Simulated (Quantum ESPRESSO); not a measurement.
# HfN (Fm-3m): converging a phonon run, part 2 of 3

Which settings are enough for the phonons of HfN (Fm-3m)?

Quantum ESPRESSO 7.5; DFT LDA, scalar-relativistic, plane waves, PseudoDojo norm-conserving pseudopotentials.

So far. Step 5 (Linear response at Γ): The acoustic modes at Γ come out as far as 0.9 cm⁻¹ from zero, where they should vanish, a small numerical error. The relaxed cell has a = 4.447 Å (conventional setting).

The database entry behind the starting cell differs from later determinations by our own check (about 0.3 % short), so it need not match the best structure at ambient conditions.

**6. Modes with the sum rule**

A rigid shift of the crystal must cost nothing, but grids and finite bases break this; the acoustic sum rule is imposed before the matrix is diagonalised again.

File dynmat.in:

```
 &input
    fildyn='g.dyn',
    asr='simple',
    fileig='dynmat.eig',
 /
```

Run with:

```sh
$ dynmat.x -in dynmat.in > dynmat.out
```

What it wrote:

```text
[banner, memory and clock lines left out]
Program DYNMAT v.7.5

     Reading Dynamical Matrix from file g.dyn
     ...Force constants read
     ...epsilon and Z* not read (not found on file)
     A direction for q was not specified:TO-LO splitting will be absent

     Polarizability (A^3 units)
     multiply by 1.000000 for Clausius-Mossotti correction
         0.000000    0.000000    0.000000
         0.000000    0.000000    0.000000
         0.000000    0.000000    0.000000

     IR activities are in (D/A)^2/amu units

# mode   [cm-1]    [THz]      IR
    1     -0.00   -0.0000    0.0000
    2     -0.00   -0.0000    0.0000
    3     -0.00   -0.0000    0.0000
    4    526.67   15.7893    0.0000
    5    526.67   15.7893    0.0000
    6    526.67   15.7893    0.0000
```

Elapsed: 0.47 s, on 1 thread of Arm Neoverse V2, shared host.

Unit eigenvectors of the mass-weighted matrix after the sum rule; no LO-TO term. The modes at Γ (shares of kinetic energy by element, %):

| mode | frequency (cm⁻¹) | symmetry | Hf % | N % |
| --- | --- | --- | --- | --- |
| 1 | 0.0 | acoustic | 93 | 7 |
| 2 | 0.0 | acoustic | 93 | 7 |
| 3 | 0.0 | acoustic | 93 | 7 |
| 4 | 526.7 | T1u | 7 | 93 |
| 5 | 526.7 | T1u | 7 | 93 |
| 6 | 526.7 | T1u | 7 | 93 |

Displacements in mode 4 (526.7 cm⁻¹), the largest set to 1:
```
Hf1  0.00 -0.08  0.00
N2   0.00  1.00  0.00
```

The rule moves no optical mode by more than 0.1 cm⁻¹.

**7. Self-consistent run for the response, k mesh 4×4×4**

The response is a sum over the zone, so the k mesh is scanned at a fixed cell.

File scf.in:

```
 &control
    calculation='scf',
    prefix='x',
    outdir='./tmp',
    pseudo_dir='./pseudo',
    tprnfor=.true.,
    tstress=.true.,
 /
 &system
    ibrav=0,
    nat=2,
    ntyp=2,
    ecutwfc=92.0,
    occupations='smearing',
    smearing='mv',
    degauss=0.02,
 /
 &electrons
    conv_thr=1.0d-12,
    mixing_beta=0.7,
    electron_maxstep=100,
 /
ATOMIC_SPECIES
 Hf    178.4900  Hf.upf
 N      14.0070  N.upf
CELL_PARAMETERS angstrom
    -2.223354942    0.000000000    2.223354942
     0.000000000    2.223354942    2.223354942
    -2.223354942    2.223354942    0.000000000
ATOMIC_POSITIONS crystal
 Hf     0.000000000   0.000000000   0.000000000
 N      0.500000000   0.500000000   0.500000000
K_POINTS automatic
 4 4 4 0 0 0
```

Run with:

```sh
$ OMP_NUM_THREADS=1 mpirun -n 8 pw.x -nk 8 -in scf.in > scf.out
```

What it wrote:

```text
[banners, grids, parts of the stress and lines that vanish by symmetry left out]
[banner, memory and clock lines left out]
Program PWSCF v.7.5

[...]
kinetic-energy cutoff     =      92.0000  Ry
     charge density cutoff     =     368.0000  Ry
     scf convergence threshold =      1.0E-12
[...]
Exchange-correlation= SLA  PW   NOGX NOGC
                           (   1   4   0   0   0   0   0)
[...]
48 Sym. Ops., with inversion, found
[...]
number of k points=     8  Marzari-Vanderbilt smearing, width (Ry)=  0.0200
[...]
End of self-consistent calculation
[...]
the Fermi energy is    18.7939 ev
!    total energy              =    -133.92545601 Ry
[...]
convergence has been achieved in  12 iterations
[...]
atom    1 type  1   force =     0.00000000    0.00000000    0.00000000
     atom    2 type  2   force =     0.00000000    0.00000000    0.00000000
     Total force =     0.000000     Total SCF correction =     0.000000
[...]
total   stress  (Ry/bohr**3)                   (kbar)     P=        3.07
[...]
XML data file, charge density, pseudopotentials, collected wavefunctions
```

Run time: 1.6 s. Hardware: 8 MPI ranks.

**8. Zone-centre response, k mesh 4×4×4**

It starts from a fresh copy of the ground state of step 7.

File ph.in:

```
phonons
 &inputph
    prefix='x',
    outdir='./tmp',
    fildyn='s.dyn',
    tr2_ph=1.0d-18,
    alpha_mix(1)=0.4,
    nmix_ph=8,
 /
0.000000000000 0.000000000000 0.000000000000
```

Run with:

```sh
$ OMP_NUM_THREADS=1 mpirun -n 8 ph.x -nk 8 -in ph.in > ph.out
```

What it wrote:

```text
[banners, grids, parts of the stress and lines that vanish by symmetry left out]
[banner, memory and clock lines left out]
Program PHONON v.7.5

[...]
Exchange-correlation= PW
                           (   1   4   0   0   0   0   0)
[...]
kinetic-energy cut-off    =      92.0000  Ry
     charge density cut-off    =     368.0000  Ry
     convergence threshold     =      1.0E-18
[...]
Exchange-correlation= PW
                           (   1   4   0   0   0   0   0)
[...]
q = (   0.0000000   0.0000000   0.0000000 )
     49 Sym.Ops. (with q -> -q+G )
     G cutoff =  329.1042  (  17573 G-vectors)     FFT grid: ( 40, 40, 40)
     number of k points=     8  Marzari-Vanderbilt smearing, width (Ry)=  0.0200
[...]
Mode symmetry, O_h (m-3m)  point group:
[...]
Representation #   1 modes #   1   2   3
[...]
End of self-consistent calculation
     Convergence has been achieved
     Representation #   2 modes #   4   5   6
[...]
End of self-consistent calculation
     Convergence has been achieved
[...]
q = (    0.000000000   0.000000000   0.000000000 )
[...]
freq (    1) =       0.007999 [THz] =       0.266812 [cm-1]
     freq (    2) =       0.007999 [THz] =       0.266812 [cm-1]
     freq (    3) =       0.007999 [THz] =       0.266812 [cm-1]
     freq (    4) =      15.653744 [THz] =     522.152683 [cm-1]
     freq (    5) =      15.653744 [THz] =     522.152683 [cm-1]
     freq (    6) =      15.653744 [THz] =     522.152683 [cm-1]
[...]
Mode symmetry, O_h (m-3m)  point group:
     freq (   1-   3) =          0.3  [cm-1]   --> T_1u G_15  G_4- I
     freq (   4-   6) =        522.2  [cm-1]   --> T_1u G_15  G_4- I
```

Run time: 11 s. Hardware: 8 MPI ranks; 82 s of CPU time.

**9. Ground state, k mesh 6×6×6**

Changes to scf.in since step 7:

```diff
@@ -33,2 +33,2 @@
 K_POINTS automatic
- 4 4 4 0 0 0
+ 6 6 6 0 0 0
```

Run with:

```sh
$ OMP_NUM_THREADS=1 mpirun -n 8 pw.x -nk 8 -in scf.in > scf.out
```

What it wrote:

```text
[banners, grids, parts of the stress and lines that vanish by symmetry left out]
[banner, memory and clock lines left out]
Program PWSCF v.7.5

[...]
kinetic-energy cutoff     =      92.0000  Ry
     charge density cutoff     =     368.0000  Ry
     scf convergence threshold =      1.0E-12
[...]
Exchange-correlation= SLA  PW   NOGX NOGC
                           (   1   4   0   0   0   0   0)
[...]
48 Sym. Ops., with inversion, found
[...]
number of k points=    16  Marzari-Vanderbilt smearing, width (Ry)=  0.0200
[...]
End of self-consistent calculation
[...]
the Fermi energy is    19.4718 ev
!    total energy              =    -133.92970799 Ry
[...]
convergence has been achieved in  13 iterations
[...]
atom    1 type  1   force =    -0.00000000   -0.00000000    0.00000000
     atom    2 type  2   force =     0.00000000    0.00000000   -0.00000000
     Total force =     0.000000     Total SCF correction =     0.000000
[...]
total   stress  (Ry/bohr**3)                   (kbar)     P=       -2.10
[...]
XML data file, charge density, pseudopotentials, collected wavefunctions
```

Run time: 2.2 s. Hardware: 8 MPI ranks; 17 s of CPU time.

**10. Zone-centre response, k mesh 6×6×6**

It starts from a fresh copy of the ground state of step 9.

ph.in is that of step 8.

Run with:

```sh
$ OMP_NUM_THREADS=1 mpirun -n 8 ph.x -nk 8 -in ph.in > ph.out
```

What it wrote:

```text
[banners, grids, parts of the stress and lines that vanish by symmetry left out]
[banner, memory and clock lines left out]
Program PHONON v.7.5

[...]
Exchange-correlation= PW
                           (   1   4   0   0   0   0   0)
[...]
kinetic-energy cut-off    =      92.0000  Ry
     charge density cut-off    =     368.0000  Ry
     convergence threshold     =      1.0E-18
[...]
Exchange-correlation= PW
                           (   1   4   0   0   0   0   0)
[...]
q = (   0.0000000   0.0000000   0.0000000 )
     49 Sym.Ops. (with q -> -q+G )
     G cutoff =  329.1042  (  17573 G-vectors)     FFT grid: ( 40, 40, 40)
     number of k points=    16  Marzari-Vanderbilt smearing, width (Ry)=  0.0200
[...]
Mode symmetry, O_h (m-3m)  point group:
[...]
Representation #   1 modes #   1   2   3
[...]
End of self-consistent calculation
     Convergence has been achieved
     Representation #   2 modes #   4   5   6
[...]
End of self-consistent calculation
     Convergence has been achieved
[...]
q = (    0.000000000   0.000000000   0.000000000 )
[...]
freq (    1) =      -0.010162 [THz] =      -0.338970 [cm-1]
     freq (    2) =      -0.010162 [THz] =      -0.338970 [cm-1]
     freq (    3) =      -0.010162 [THz] =      -0.338970 [cm-1]
     freq (    4) =      15.933037 [THz] =     531.468891 [cm-1]
     freq (    5) =      15.933037 [THz] =     531.468891 [cm-1]
     freq (    6) =      15.933037 [THz] =     531.468891 [cm-1]
[...]
Mode symmetry, O_h (m-3m)  point group:
     freq (   1-   3) =         -0.3  [cm-1]   --> T_1u G_15  G_4- I
     freq (   4-   6) =        531.5  [cm-1]   --> T_1u G_15  G_4- I
```

It took 18 s on 8 MPI ranks; 2.4 min of CPU time.

**11. Self-consistent run for the response, k mesh 8×8×8**

Changes to scf.in since step 9:

```diff
@@ -33,2 +33,2 @@
 K_POINTS automatic
- 6 6 6 0 0 0
+ 8 8 8 0 0 0
```

Run with:

```sh
$ OMP_NUM_THREADS=1 mpirun -n 8 pw.x -nk 8 -in scf.in > scf.out
```

What it wrote:

```text
[banners, grids, parts of the stress and lines that vanish by symmetry left out]
[banner, memory and clock lines left out]
Program PWSCF v.7.5

[...]
kinetic-energy cutoff     =      92.0000  Ry
     charge density cutoff     =     368.0000  Ry
     scf convergence threshold =      1.0E-12
[...]
Exchange-correlation= SLA  PW   NOGX NOGC
                           (   1   4   0   0   0   0   0)
[...]
48 Sym. Ops., with inversion, found
[...]
number of k points=    29  Marzari-Vanderbilt smearing, width (Ry)=  0.0200
[...]
End of self-consistent calculation
[...]
the Fermi energy is    19.2853 ev
!    total energy              =    -133.92559847 Ry
[...]
convergence has been achieved in  13 iterations
[...]
atom    1 type  1   force =     0.00000000    0.00000000    0.00000000
     atom    2 type  2   force =    -0.00000000   -0.00000000   -0.00000000
     Total force =     0.000000     Total SCF correction =     0.000000
[...]
total   stress  (Ry/bohr**3)                   (kbar)     P=        2.72
[...]
XML data file, charge density, pseudopotentials, collected wavefunctions
```

Run time: 3.3 s. Hardware: 8 MPI ranks; 25 s of CPU time.

**12. Zone-centre response, k mesh 8×8×8**

It starts from a fresh copy of the ground state of step 11.

ph.in is that of step 10.

Run with:

```sh
$ OMP_NUM_THREADS=1 mpirun -n 8 ph.x -nk 8 -in ph.in > ph.out
```

What it wrote:

```text
[banners, grids, parts of the stress and lines that vanish by symmetry left out]
[banner, memory and clock lines left out]
Program PHONON v.7.5

[...]
Exchange-correlation= PW
                           (   1   4   0   0   0   0   0)
[...]
kinetic-energy cut-off    =      92.0000  Ry
     charge density cut-off    =     368.0000  Ry
     convergence threshold     =      1.0E-18
[...]
Exchange-correlation= PW
                           (   1   4   0   0   0   0   0)
[...]
q = (   0.0000000   0.0000000   0.0000000 )
     49 Sym.Ops. (with q -> -q+G )
     G cutoff =  329.1042  (  17573 G-vectors)     FFT grid: ( 40, 40, 40)
     number of k points=    29  Marzari-Vanderbilt smearing, width (Ry)=  0.0200
[...]
Mode symmetry, O_h (m-3m)  point group:
[...]
Representation #   1 modes #   1   2   3
[...]
End of self-consistent calculation
     Convergence has been achieved
     Representation #   2 modes #   4   5   6
[...]
End of self-consistent calculation
     Convergence has been achieved
[...]
q = (    0.000000000   0.000000000   0.000000000 )
[...]
freq (    1) =       0.025800 [THz] =       0.860612 [cm-1]
     freq (    2) =       0.025800 [THz] =       0.860612 [cm-1]
     freq (    3) =       0.025800 [THz] =       0.860612 [cm-1]
     freq (    4) =      15.755013 [THz] =     525.530671 [cm-1]
     freq (    5) =      15.755013 [THz] =     525.530671 [cm-1]
     freq (    6) =      15.755013 [THz] =     525.530671 [cm-1]
[...]
Mode symmetry, O_h (m-3m)  point group:
     freq (   1-   3) =          0.9  [cm-1]   --> T_1u G_15  G_4- I
     freq (   4-   6) =        525.5  [cm-1]   --> T_1u G_15  G_4- I
```

Wall time 29 s (8 MPI ranks).

**13. Self-consistent run for the response, k mesh 10×10×10**

Changes to scf.in since step 11:

```diff
@@ -33,2 +33,2 @@
 K_POINTS automatic
- 8 8 8 0 0 0
+ 10 10 10 0 0 0
```

Run with:

```sh
$ OMP_NUM_THREADS=1 mpirun -n 8 pw.x -nk 8 -in scf.in > scf.out
```

What it wrote:

```text
[banners, grids, parts of the stress and lines that vanish by symmetry left out]
[banner, memory and clock lines left out]
Program PWSCF v.7.5

[...]
kinetic-energy cutoff     =      92.0000  Ry
     charge density cutoff     =     368.0000  Ry
     scf convergence threshold =      1.0E-12
[...]
Exchange-correlation= SLA  PW   NOGX NOGC
                           (   1   4   0   0   0   0   0)
[...]
48 Sym. Ops., with inversion, found
[...]
number of k points=    47  Marzari-Vanderbilt smearing, width (Ry)=  0.0200
[...]
End of self-consistent calculation
[...]
the Fermi energy is    19.3194 ev
!    total energy              =    -133.92635478 Ry
[...]
convergence has been achieved in  13 iterations
[...]
atom    1 type  1   force =     0.00000000    0.00000000    0.00000000
     atom    2 type  2   force =     0.00000000    0.00000000    0.00000000
     Total force =     0.000000     Total SCF correction =     0.000000
[...]
total   stress  (Ry/bohr**3)                   (kbar)     P=        0.11
[...]
XML data file, charge density, pseudopotentials, collected wavefunctions
```

The job ended after 4.5 s (8 MPI ranks).

**14. Linear response at Γ, k mesh 10×10×10**

It starts from a fresh copy of the ground state of step 13.

ph.in is that of step 12.

Run with:

```sh
$ OMP_NUM_THREADS=1 mpirun -n 8 ph.x -nk 8 -in ph.in > ph.out
```

What it wrote:

```text
[banners, grids, parts of the stress and lines that vanish by symmetry left out]
[banner, memory and clock lines left out]
Program PHONON v.7.5

[...]
Exchange-correlation= PW
                           (   1   4   0   0   0   0   0)
[...]
kinetic-energy cut-off    =      92.0000  Ry
     charge density cut-off    =     368.0000  Ry
     convergence threshold     =      1.0E-18
[...]
Exchange-correlation= PW
                           (   1   4   0   0   0   0   0)
[...]
q = (   0.0000000   0.0000000   0.0000000 )
     49 Sym.Ops. (with q -> -q+G )
     G cutoff =  329.1042  (  17573 G-vectors)     FFT grid: ( 40, 40, 40)
     number of k points=    47  Marzari-Vanderbilt smearing, width (Ry)=  0.0200
[...]
Mode symmetry, O_h (m-3m)  point group:
[...]
Representation #   1 modes #   1   2   3
[...]
End of self-consistent calculation
     Convergence has been achieved
     Representation #   2 modes #   4   5   6
[...]
End of self-consistent calculation
     Convergence has been achieved
[...]
q = (    0.000000000   0.000000000   0.000000000 )
[...]
freq (    1) =       0.021720 [THz] =       0.724499 [cm-1]
     freq (    2) =       0.021720 [THz] =       0.724499 [cm-1]
     freq (    3) =       0.021720 [THz] =       0.724499 [cm-1]
     freq (    4) =      15.540833 [THz] =     518.386392 [cm-1]
     freq (    5) =      15.540833 [THz] =     518.386392 [cm-1]
     freq (    6) =      15.540833 [THz] =     518.386392 [cm-1]
[...]
Mode symmetry, O_h (m-3m)  point group:
     freq (   1-   3) =          0.7  [cm-1]   --> T_1u G_15  G_4- I
     freq (   4-   6) =        518.4  [cm-1]   --> T_1u G_15  G_4- I
```

The job ended after 41 s (8 MPI ranks).

**15. Ground state, k mesh 12×12×12**

Changes to scf.in since step 13:

```diff
@@ -33,2 +33,2 @@
 K_POINTS automatic
- 10 10 10 0 0 0
+ 12 12 12 0 0 0
```

Run with:

```sh
$ OMP_NUM_THREADS=1 mpirun -n 8 pw.x -nk 8 -in scf.in > scf.out
```

What it wrote:

```text
[banners, grids, parts of the stress and lines that vanish by symmetry left out]
[banner, memory and clock lines left out]
Program PWSCF v.7.5

[...]
kinetic-energy cutoff     =      92.0000  Ry
     charge density cutoff     =     368.0000  Ry
     scf convergence threshold =      1.0E-12
[...]
Exchange-correlation= SLA  PW   NOGX NOGC
                           (   1   4   0   0   0   0   0)
[...]
48 Sym. Ops., with inversion, found
[...]
number of k points=    72  Marzari-Vanderbilt smearing, width (Ry)=  0.0200
[...]
End of self-consistent calculation
[...]
the Fermi energy is    19.2434 ev
!    total energy              =    -133.92726609 Ry
[...]
convergence has been achieved in  13 iterations
[...]
atom    1 type  1   force =    -0.00000000   -0.00000000   -0.00000000
     atom    2 type  2   force =     0.00000000    0.00000000    0.00000000
     Total force =     0.000000     Total SCF correction =     0.000000
[...]
total   stress  (Ry/bohr**3)                   (kbar)     P=       -1.30
[...]
XML data file, charge density, pseudopotentials, collected wavefunctions
```

Elapsed: 6.1 s, on 8 MPI ranks.

**16. Zone-centre response, k mesh 12×12×12**

It starts from a fresh copy of the ground state of step 15.

ph.in is that of step 14.

Run with:

```sh
$ OMP_NUM_THREADS=1 mpirun -n 8 ph.x -nk 8 -in ph.in > ph.out
```

What it wrote:

```text
[banners, grids, parts of the stress and lines that vanish by symmetry left out]
[banner, memory and clock lines left out]
Program PHONON v.7.5

[...]
Exchange-correlation= PW
                           (   1   4   0   0   0   0   0)
[...]
kinetic-energy cut-off    =      92.0000  Ry
     charge density cut-off    =     368.0000  Ry
     convergence threshold     =      1.0E-18
[...]
Exchange-correlation= PW
                           (   1   4   0   0   0   0   0)
[...]
q = (   0.0000000   0.0000000   0.0000000 )
     49 Sym.Ops. (with q -> -q+G )
     G cutoff =  329.1042  (  17573 G-vectors)     FFT grid: ( 40, 40, 40)
     number of k points=    72  Marzari-Vanderbilt smearing, width (Ry)=  0.0200
[...]
Mode symmetry, O_h (m-3m)  point group:
[...]
Representation #   1 modes #   1   2   3
[...]
End of self-consistent calculation
     Convergence has been achieved
     Representation #   2 modes #   4   5   6
[...]
End of self-consistent calculation
     Convergence has been achieved
[...]
q = (    0.000000000   0.000000000   0.000000000 )
[...]
freq (    1) =       0.027780 [THz] =       0.926648 [cm-1]
     freq (    2) =       0.027780 [THz] =       0.926648 [cm-1]
     freq (    3) =       0.027780 [THz] =       0.926648 [cm-1]
     freq (    4) =      15.774666 [THz] =     526.186203 [cm-1]
     freq (    5) =      15.774666 [THz] =     526.186203 [cm-1]
     freq (    6) =      15.774666 [THz] =     526.186203 [cm-1]
[...]
Mode symmetry, O_h (m-3m)  point group:
     freq (   1-   3) =          0.9  [cm-1]   --> T_1u G_15  G_4- I
     freq (   4-   6) =        526.2  [cm-1]   --> T_1u G_15  G_4- I
```

Wall time 60 s (8 MPI ranks); 8 min of CPU time.

(Part 2 of 3 ends here.)

[Host names and launcher messages were left out of these logs when they were recorded.]

[Logs are printed without paths, hosts, clocks, repeated set-up lines and the standing remarks that a program may print on its own settings, such as how far it seeks lower states.]

[Hosts, paths, dates, database ids (printed as entryN), source tags and the programs' standing remarks are cut or masked in the printed files.]
